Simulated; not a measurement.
# Charge state 0 of V_Sr-V_O in SrO (Fm-3m), part 2 of 2

Aim: the structure, spin and electronic states of V_Sr-V_O in SrO (Fm-3m) with charge 0. The model is a cell of 54 host atoms with 1 Sr and 1 O taken out.

Plane-wave PAW DFT, r2SCAN; relaxation and single points of a defect supercell.

So far: The starting structure; Relaxation, r2SCAN.

## Step 3: Levels and charges at this geometry

Level of this step: plane-wave PAW DFT, r2SCAN; single point of a neutral defect supercell on the structure relaxed with r2SCAN; PAW set soft_1.

Defect states can disperse in a cell of this size, so the energy is taken again at a 2×2×2 shifted mesh, on the relaxed structure. This run also reports how far each state near the gap is spread, and the spin density at the nuclei.

The sampling is now a 2×2×2 shifted mesh.

File q0_M2.point/input.yaml:

```yaml
crystal:
  checkpoint: "../q0_M2.relax.run"
  host: checkpoint
basis:
  ecutwfc: 500
  xc_grid: 2
hamiltonian:
  xc: r2scan
  pseudopotentials: { kind: paw, paw: { folder: soft_1 } }
kpoints:
  mp_grid: { grid: [2, 2, 2], shift: [0.5, 0.5, 0.5] }
magnetization:
  spin_polarized: true
  initial_magnetization: 2
  spin_locking: { lock_magnetization: hard }
scf:
  occupations: { method: fermi_dirac, width: 0.01 }
  max_iter: 80
output:
  forces: true
  eigenvalues: true
  charged_corrections:
    epsilon: 3.86
    static_epsilon: 21.43
    defect_position: [0.416667, 0.583333, 0.583333]
  eigenstates: { localisation: true }
  populations: true
  efg: {}
  band_densities: [{ bands: [v1, v1] }, { bands: [c1, c1] }]
  write_density: true
  write_potential: true
  volumetric_format: npy
checkpoint:
  read: "../q0_M2.relax.run"
  write: "../q0_M2.point.run"
  compress: false
  write_wavefunctions: false
  write_every: 100000
```

The run is started by

```console
> dft run input.yaml --threads 4 --pin off --max-ram 15073MiB --backend cpu --events-out ev --progress --plain --runs-dir out
```

Numbers of over 12 decimals in the logs are rounded to 6 here.

The program printed:

```text
[...]
crystal.checkpoint: the structure is that of <dir>, a `relax` run, at its step 5: its result, under r2scan at a charge of 0 e; 52 atoms read, 0 with a starting moment; crystal.structure_sha256 for this input is
Sr: output.efg is read without spin–orbit coupling, which moves field gradients at and beside such atoms by some per cent and up to a factor of two; PAW files take it under magnetization.noncollinear and magnetization.spin_orbit
[...]
Crystal: 52 atoms, lattice volume = 927.516 Å³
Basis set: ecut = 500 eV, 23505 PW (Γ), exchange–correlation on 160×160×160 points (8 copies of the dense FFT grid, shifted against one another)
Bands: 261, of which v1, the nominal top of the filled ones, is band 208 counted from 1 (207 counted from 0)
Symmetry: 1 space group operations
[...]
k-points: 4 of 8 (time reversal used)
[...]
Stability of the state it starts from, as read at its close in the collinear treatment: not read, because the mixer in use, unlike msr1, does not test its closes by its own steps (another_mixer); its run was given moments
Starting moments: Σ|m| = 2 μB on 52 of 52 sites; this step starts from the density that it was given
[...]
SCF iter  15: F=-107298.332156 eV  HF=-107298.332156 eV  |F-HF|=5.38e-9  |Δ(HF+E_count)|=   2.19e-8  Δρ=6.61e-7 (↑5.98e-7 ↓6.61e-7)  dr2=9.19e-9  dr2_τ=1.89e-10  dr2_m=3.63e-10  M=2.000 μB ∫|m|=2.190 μB  ethr=2.40e-11  ⟨swp⟩=18.6  Hψ=18260  notcnv=0
SCF 1 converged in 15 iterations: F = -107298.332156 eV  dr2 = 9.19e-9
[...]
this state was not tested for a lower state beside it, because the mixer in use, unlike msr1, does not test its closes by its own steps (another_mixer; see scf.mixing.algorithm and scf.lower_state_search)
SCF converged after 15 iterations
Magnetization: 2.0000 μB (209.0000 up, 207.0000 down)
Absolute magnetization: 2.1871 μB (∫|ρ↑−ρ↓|, with the PAW one-centre terms)
[...]
Per-site moments (μB) at R_I (Å): [(-5.3888010191036006e-5, 1.062568), (0.133837, 1.023149), (-0.000272064, 1.064408), [... 49 left out ...]
Free energy (F): -107298.332156 eV
[...]
Internal energy: -107298.329628 eV  (E = F + TS)
E sigma→0 (E₀):  -107298.330892 eV
Entropy (-TS):   -0.002528 eV (-0.049 meV/atom)
Fermi energy:    8.157737 (↑ 10.224775, ↓ 7.038254) eV
[...]
--- Forces (eV/Å), atoms counted from 1 ---
  atom   1  Sr    -0.01017752     0.00621692     0.00514007
  atom   2  O      0.02717226     0.00766140     0.00899939
  [... 6 atoms left out ...]
  atom   9  Sr    -0.00173251    -0.02289706    -0.01768558
  [... 1 atom left out ...]
  atom  11  Sr     0.01684940     0.00243625     0.01649171
  [... 3 atoms left out ...]
  atom  15  Sr     0.01769620     0.01693932     0.00440443
  [... 7 atoms left out ...]
  atom  23  Sr    -0.00421708     0.02872759    -0.02362985
  [... 4 atoms left out ...]
  atom  28  Sr     0.00188400    -0.01564378    -0.00392579
  atom  29  O     -0.00810549    -0.01976258     0.02114139
  [... 2 atoms left out ...]
  atom  32  Sr     0.00486680    -0.00398228    -0.01625797
  atom  33  O     -0.00825272     0.02129887    -0.01966373
  [... 12 atoms left out ...]
  atom  46  O     -0.00047961    -0.01912428     0.02086124
  [... 3 atoms left out ...]
  atom  50  O     -0.00048223     0.01967332    -0.01895619
  [... 2 atoms left out ...]
  max |Σ_I F_I| component: 1.07e-2 eV/Å
--- PAW observables at the nuclei: V_zz in 10²¹ V/m², potentials from the cell's mean, atoms counted from 1 ---
  [... 16 lines on atoms farther from the defect left out ...]
  atom   9  Sr V_zz =    +1.953497   η = 0.9103   by run symmetry: allowed
            electrostatic potential = -5510.710563 V   contact ρ = 414135.502458 e/Å³   contact ρ_s (e/Å³): all electrons -0.106438, valence -0.100794
  [... 2 lines on atoms farther from the defect left out ...]
  atom  11  Sr V_zz =    +6.437049   η = 0.2017   by run symmetry: allowed
[...]
atom  15  Sr V_zz =    +6.432982   η = 0.1975   by run symmetry: allowed
[...]
atom  23  Sr V_zz =    -2.006775   η = 0.9919   by run symmetry: allowed
[...]
atom  28  Sr V_zz =    +6.436439   η = 0.1866   by run symmetry: allowed
[...]
atom  29  O  V_zz =    +4.286530   η = 0.0268   by run symmetry: allowed
[...]
atom  32  Sr V_zz =    +6.433221   η = 0.1869   by run symmetry: allowed
[...]
atom  33  O  V_zz =    +4.336843   η = 0.0308   by run symmetry: allowed
[...]
atom  46  O  V_zz =    +4.328203   η = 0.0257   by run symmetry: allowed
[...]
atom  50  O  V_zz =    +4.287537   η = 0.0276   by run symmetry: allowed
[...]
--- Band table (eV; the first three rows and the last of 8) ---
[...]
[... further k-points left out ...]
--- Löwdin populations: 52 sites ---
  site symbol       q [e]    m [muB]
     0     Sr      8.3324     0.0007
     1      O      7.3206     0.1414
  [... 6 atoms left out ...]
     8     Sr      8.3239    -0.0017
  [... 1 atom left out ...]
    10     Sr      8.4000     0.1016
  [... 3 atoms left out ...]
    14     Sr      8.4000     0.1015
  [... 7 atoms left out ...]
    22     Sr      8.3237    -0.0012
  [... 4 atoms left out ...]
    27     Sr      8.4002     0.1017
    28      O      7.2855     0.1987
  [... 2 atoms left out ...]
    31     Sr      8.4002     0.1017
    32      O      7.2844     0.2006
  [... 12 atoms left out ...]
    45      O      7.2846     0.2003
  [... 3 atoms left out ...]
    49      O      7.2855     0.1987
  [... 2 atoms left out ...]
  spilling = 0.018710 (of n_electrons = 416.000000)
--- Band densities, each state counted as filled ---
  window                                       electrons  max residual (eV)  cut levels
  bands: [v1, v1]                    1.000000 + 1.000000             1.6e-6           0
  bands: [c1, c1]                    1.000000 + 1.000000             3.5e-4           0
```

Wall time 5 min (4 threads of Arm Neoverse V2, shared host); peak memory 6.2 GiB; 18 min of CPU time.

Reading the cycles: dr2 is the Hartree energy of the density residual (eV), the measure of convergence; HF is the Harris–Foulkes estimate of the energy, which meets the free energy F at convergence.

Under r2SCAN at a 2×2×2 shifted mesh the largest force component on this structure is 0.04 eV/Å.

States next to the filling edge at the first k-point, on the run's own zero (eigenstates.tsv). The participation number counts the atoms that a state is spread over, of 52; bands count from 0.

| spin | band | energy (eV) | occupation | participation | largest share on | share |
| --- | --- | --- | --- | --- | --- | --- |
| down | 201 | 6.849 | 1.00 | 18.1 | O44 | 0.11 |
| down | 202 | 6.899 | 1.00 | 18.9 | O44 | 0.09 |
| down | 203 | 6.902 | 1.00 | 16.5 | O44 | 0.11 |
| down | 204 | 6.935 | 1.00 | 21.1 | O44 | 0.09 |
| down | 205 | 6.942 | 1.00 | 16.2 | O27 | 0.09 |
| down | 206 | 7.016 | 0.91 | 6.3 | O44 | 0.36 |
| down | 207 | 7.102 | 0.00 | 8.3 | O46 | 0.16 |
| down | 208 | 10.736 | 0.00 | 10.2 | Sr17 | 0.14 |
| down | 209 | 11.425 | 0.00 | 45.1 | Sr1 | 0.04 |
| down | 210 | 11.443 | 0.00 | 46.4 | Sr1 | 0.03 |
| down | 211 | 11.457 | 0.00 | 43.9 | Sr45 | 0.04 |
| up | 203 | 6.831 | 1.00 | 18.6 | O44 | 0.10 |
| up | 204 | 6.845 | 1.00 | 17.5 | O44 | 0.11 |
| up | 205 | 6.868 | 1.00 | 6.1 | O44 | 0.38 |
| up | 206 | 6.928 | 1.00 | 22.9 | O27 | 0.06 |
| up | 207 | 6.933 | 1.00 | 13.5 | O27 | 0.09 |
| up | 208 | 9.201 | 1.00 | 7.7 | Sr17 | 0.18 |
| up | 209 | 11.413 | 0.00 | 45.2 | Sr17 | 0.04 |
| up | 210 | 11.428 | 0.00 | 41.9 | Sr28 | 0.04 |
| up | 211 | 11.431 | 0.00 | 46.6 | Sr51 | 0.03 |
| up | 212 | 11.862 | 0.00 | 39.8 | Sr17 | 0.06 |
| up | 213 | 11.880 | 0.00 | 36.0 | Sr17 | 0.09 |

Löwdin populations of the atoms near the centre, and their excess over far atoms of the same element, which can also hold differences between inequivalent host sites (the log counts sites from 0):

```
atom  distance from the centre (Å)  electrons  excess
Sr11                          2.96      8.400   0.069
Sr15                          2.96      8.400   0.069
Sr28                          2.97      8.400   0.069
Sr32                          2.97      8.400   0.069
 O29                          3.08      7.285  -0.081
 O33                          3.08      7.284  -0.082
 O46                          3.08      7.285  -0.082
 O50                          3.08      7.286  -0.081
```

The largest moments in the atoms' spheres: O33 0.18, O46 0.18, O50 0.18, O29 0.18, O2 0.13, O12 0.03 μB.

Contact couplings A = (2/3) μ0 ge μB gN μN ρs / (2S h), for each element's most abundant magnetic isotope:

| atom | isotope | distance from the centre (Å) | contact spin density (e/Å³) | A (MHz) |
| --- | --- | --- | --- | --- |
| Sr17 | 87Sr | 3.93 | 2.33 | -33.6 |
| Sr28 | 87Sr | 2.97 | 1.70 | -24.5 |
| Sr32 | 87Sr | 2.97 | 1.70 | -24.5 |
| Sr11 | 87Sr | 2.96 | 1.70 | -24.5 |
| Sr15 | 87Sr | 2.96 | 1.70 | -24.4 |
| O33 | 17O | 3.08 | 0.198 | -8.9 |
| O46 | 17O | 3.08 | 0.198 | -8.9 |
| O50 | 17O | 3.08 | 0.197 | -8.8 |
| O29 | 17O | 3.08 | 0.197 | -8.8 |
| O2 | 17O | 6.41 | 0.191 | -8.6 |

Spin density in the ac plane at fractional y = 0.583, through the centre.

Ten even steps from '0' (-0.16 × 1e-2 e/Å³) to '9' (4.84 × 1e-2 e/Å³), each cell a mean:
```
0000000000000000000000000000000
0000000000000000000000000000000
0000001222100000000000000000000
0000001344321000000000000000000
0000002467763100000000000000000
0000002479997410000000000000000
0000001368999741000000000000000
0000001246888753100000000000000
0000000124566653210000000000000
0000000012334433210000000000000
0000000000112222110000000000000
0000000000001111100000000000000
0000000000000000000000000000000
0000000000110000000111000000000
1100000000232000000133100000000
0100000000133100000023200000000
0000000000001100000001100000000
0000000000000000000000000000000
0000000000000000000000000000000
0000000000000000000000000000000
0000000000000000000000000000000
0000000000000000000000000000000
0000000000000000000000000000000
0000000000000000000000000000000
```
Columns run along a (10.9 Å), rows up along c (10.9 Å).

Valence density in the ac plane at fractional y = 0.583, through the centre. It is the smooth field of the valence electrons, not physical close to the nuclei.

Values in e/Å³, 13 rows by 16 columns, each cell a mean:
```
0.3 0.3 0.1 0.0 0.1 0.2 0.4 0.2 0.0 0.0 0.1 0.3 0.2 0.1 0.0 0.1
0.1 0.5 0.3 0.1 0.0 0.1 0.3 0.5 0.2 0.0 0.0 0.2 0.6 0.3 0.1 0.0
0.2 0.6 1.0 0.3 0.1 0.1 0.2 0.9 0.7 0.2 0.2 0.2 1.0 1.1 0.3 0.2
0.7 0.3 0.3 0.2 0.1 0.1 0.1 0.2 0.3 0.2 0.5 0.6 0.3 0.4 0.2 0.3
0.4 0.4 0.1 0.0 0.0 0.0 0.0 0.0 0.0 0.1 0.2 0.5 0.3 0.1 0.0 0.1
0.1 0.3 0.2 0.1 0.0 0.0 0.0 0.0 0.0 0.0 0.1 0.2 0.4 0.1 0.0 0.0
0.1 0.7 1.2 0.4 0.1 0.0 0.0 0.0 0.0 0.0 0.1 0.3 1.2 0.9 0.2 0.1
0.4 0.3 0.7 0.5 0.2 0.2 0.1 0.0 0.0 0.0 0.2 0.3 0.5 0.7 0.3 0.3
0.7 0.4 0.1 0.1 0.1 0.4 0.3 0.1 0.0 0.0 0.1 0.4 0.3 0.1 0.1 0.2
0.2 0.3 0.1 0.0 0.0 0.1 0.2 0.2 0.0 0.0 0.0 0.2 0.3 0.1 0.0 0.0
0.1 0.7 0.8 0.2 0.1 0.1 0.5 1.0 0.4 0.1 0.1 0.3 1.0 0.6 0.1 0.1
0.3 0.5 1.1 0.6 0.2 0.3 0.3 0.8 0.8 0.2 0.3 0.3 0.7 0.9 0.3 0.2
0.8 0.4 0.2 0.2 0.2 0.7 0.6 0.2 0.1 0.1 0.5 0.7 0.3 0.2 0.1 0.3
```
Columns run along a (10.9 Å), rows up along c (10.9 Å).

Electrostatic potential energy in the ac plane at fractional y = 0.583, through the centre. With pseudopotentials it is smooth inside the atoms' cores, unlike the true potential.

Ten even steps from '0' (-14 eV) to '9' (13 eV), each cell a mean:
```
9999998889999999888999999988899
8888888889888888888888888888888
7665678888876566788887655678888
8642256888875323578887520147888
8752025788886410368998630015789
9875334688988643357999864114789
8888656788999876568888987656789
8899887889999988788998899877889
9999988889999999888999999988899
8888888899999999998888888888888
8755568899999999999887655678888
8641136789999999999987520257899
9751003689999999999998630015899
9975213689999999999999863125789
8898655689999999999999987656789
8899887889999999999999999877899
9999998889999999999999999988899
8888888888887788888888778888888
8655678888875446788887544678888
8641136889875102578887520157898
8751004789986300258998630025899
9875213689998642357999864235799
8898655789889876668988887666899
8799887889878998888998899888899
```
Columns run along a (10.9 Å; values clipped at the 3rd and 97th percentile), rows up along c (10.9 Å).

From the caveats of place-levels on the r2SCAN run of this state at a 2×2×2 shifted mesh, each cut to its opening words:

- charge 0 (2 μB): its alignment with the host at atomic sites is doubtful: the cell is too small to show whether the defect's potential has decayed: take a larger one
- charge 0 (2 μB): the far atoms show a dipole or second moment of the defect's charge, for which the correction takes or leaves out 7.092 eV: further moments aren't read, and [...]
- charge 0 (2 μB): its moments are held at its close (magnetization.spin_locking), by a field of 1.106 eV a Bohr magneton, and its energy and levels are of the state that this [...]
- charge 0 (2 μB): flagged: stability check not made

## Step 4: Outcome

| Quantity | Value |
| --- | --- |
| charge | 0 |
| total moment | 2.00 μB, locked in the input |
| energy over the lowest state of this charge, uncorrected | 2.13 eV |
| energy gained in the first finished relaxation of this state as set up | 1.53 eV, from the randomly displaced start |
| largest displacement from the ideal sites | 0.23 Å |
| atoms nearest to the centre | Sr 2.96, Sr 2.96, Sr 2.97, Sr 2.97, O 3.08, O 3.08, O 3.08, O 3.08 Å |
| states at the filling edge | filled in part |
| largest moment in an atom's sphere | 0.18 μB on O33; 3 others come within a tenth of that |

In words: At charge 0 the cell relaxes by 1.53 eV from its start (a figure that depends in part on that start) in its first finished relaxation; after the last one (r2SCAN) atoms stand up to 0.23 Å from the ideal sites. place-levels (r2SCAN) holds charge 0 at 0 μB (lowest) and 2 μB (2.13 eV over the lowest), and puts (+1/0) at 0.09 eV and (0/−1) at 2.31 eV above the valence top, with a gap of 3.80 eV. Another run of this charge, with another spin or start, lies 2.13 eV lower under r2SCAN at a 2×2×2 shifted mesh, so this is not the ground state. The energy fell by 1.533 eV from the randomly displaced start; against the sites as typed, O29 ends farthest off, by 0.23 Å, once the mean shift is taken out. Under r2SCAN at a 2×2×2 shifted mesh, some levels at the filling edge are filled in part, under a smearing of 0.01 eV. Keep in mind: r2SCAN makes the gap too small and tends to spread out bound carriers.

[Logs are printed without paths, hosts, clocks, repeated set-up lines and the standing remarks that a program may print on its own settings, such as how far it seeks lower states.]

[Hosts, paths, dates, database ids (printed as entryN), source tags and the programs' standing remarks are cut or masked in the printed files.]

[A defect's name tells the site on which it was built; relaxed atoms can leave that site.]

[For some hosts the program warned that the k-mesh of the response run may be too coarse for force constants and the static dielectric constant; such warnings are not shown here.]
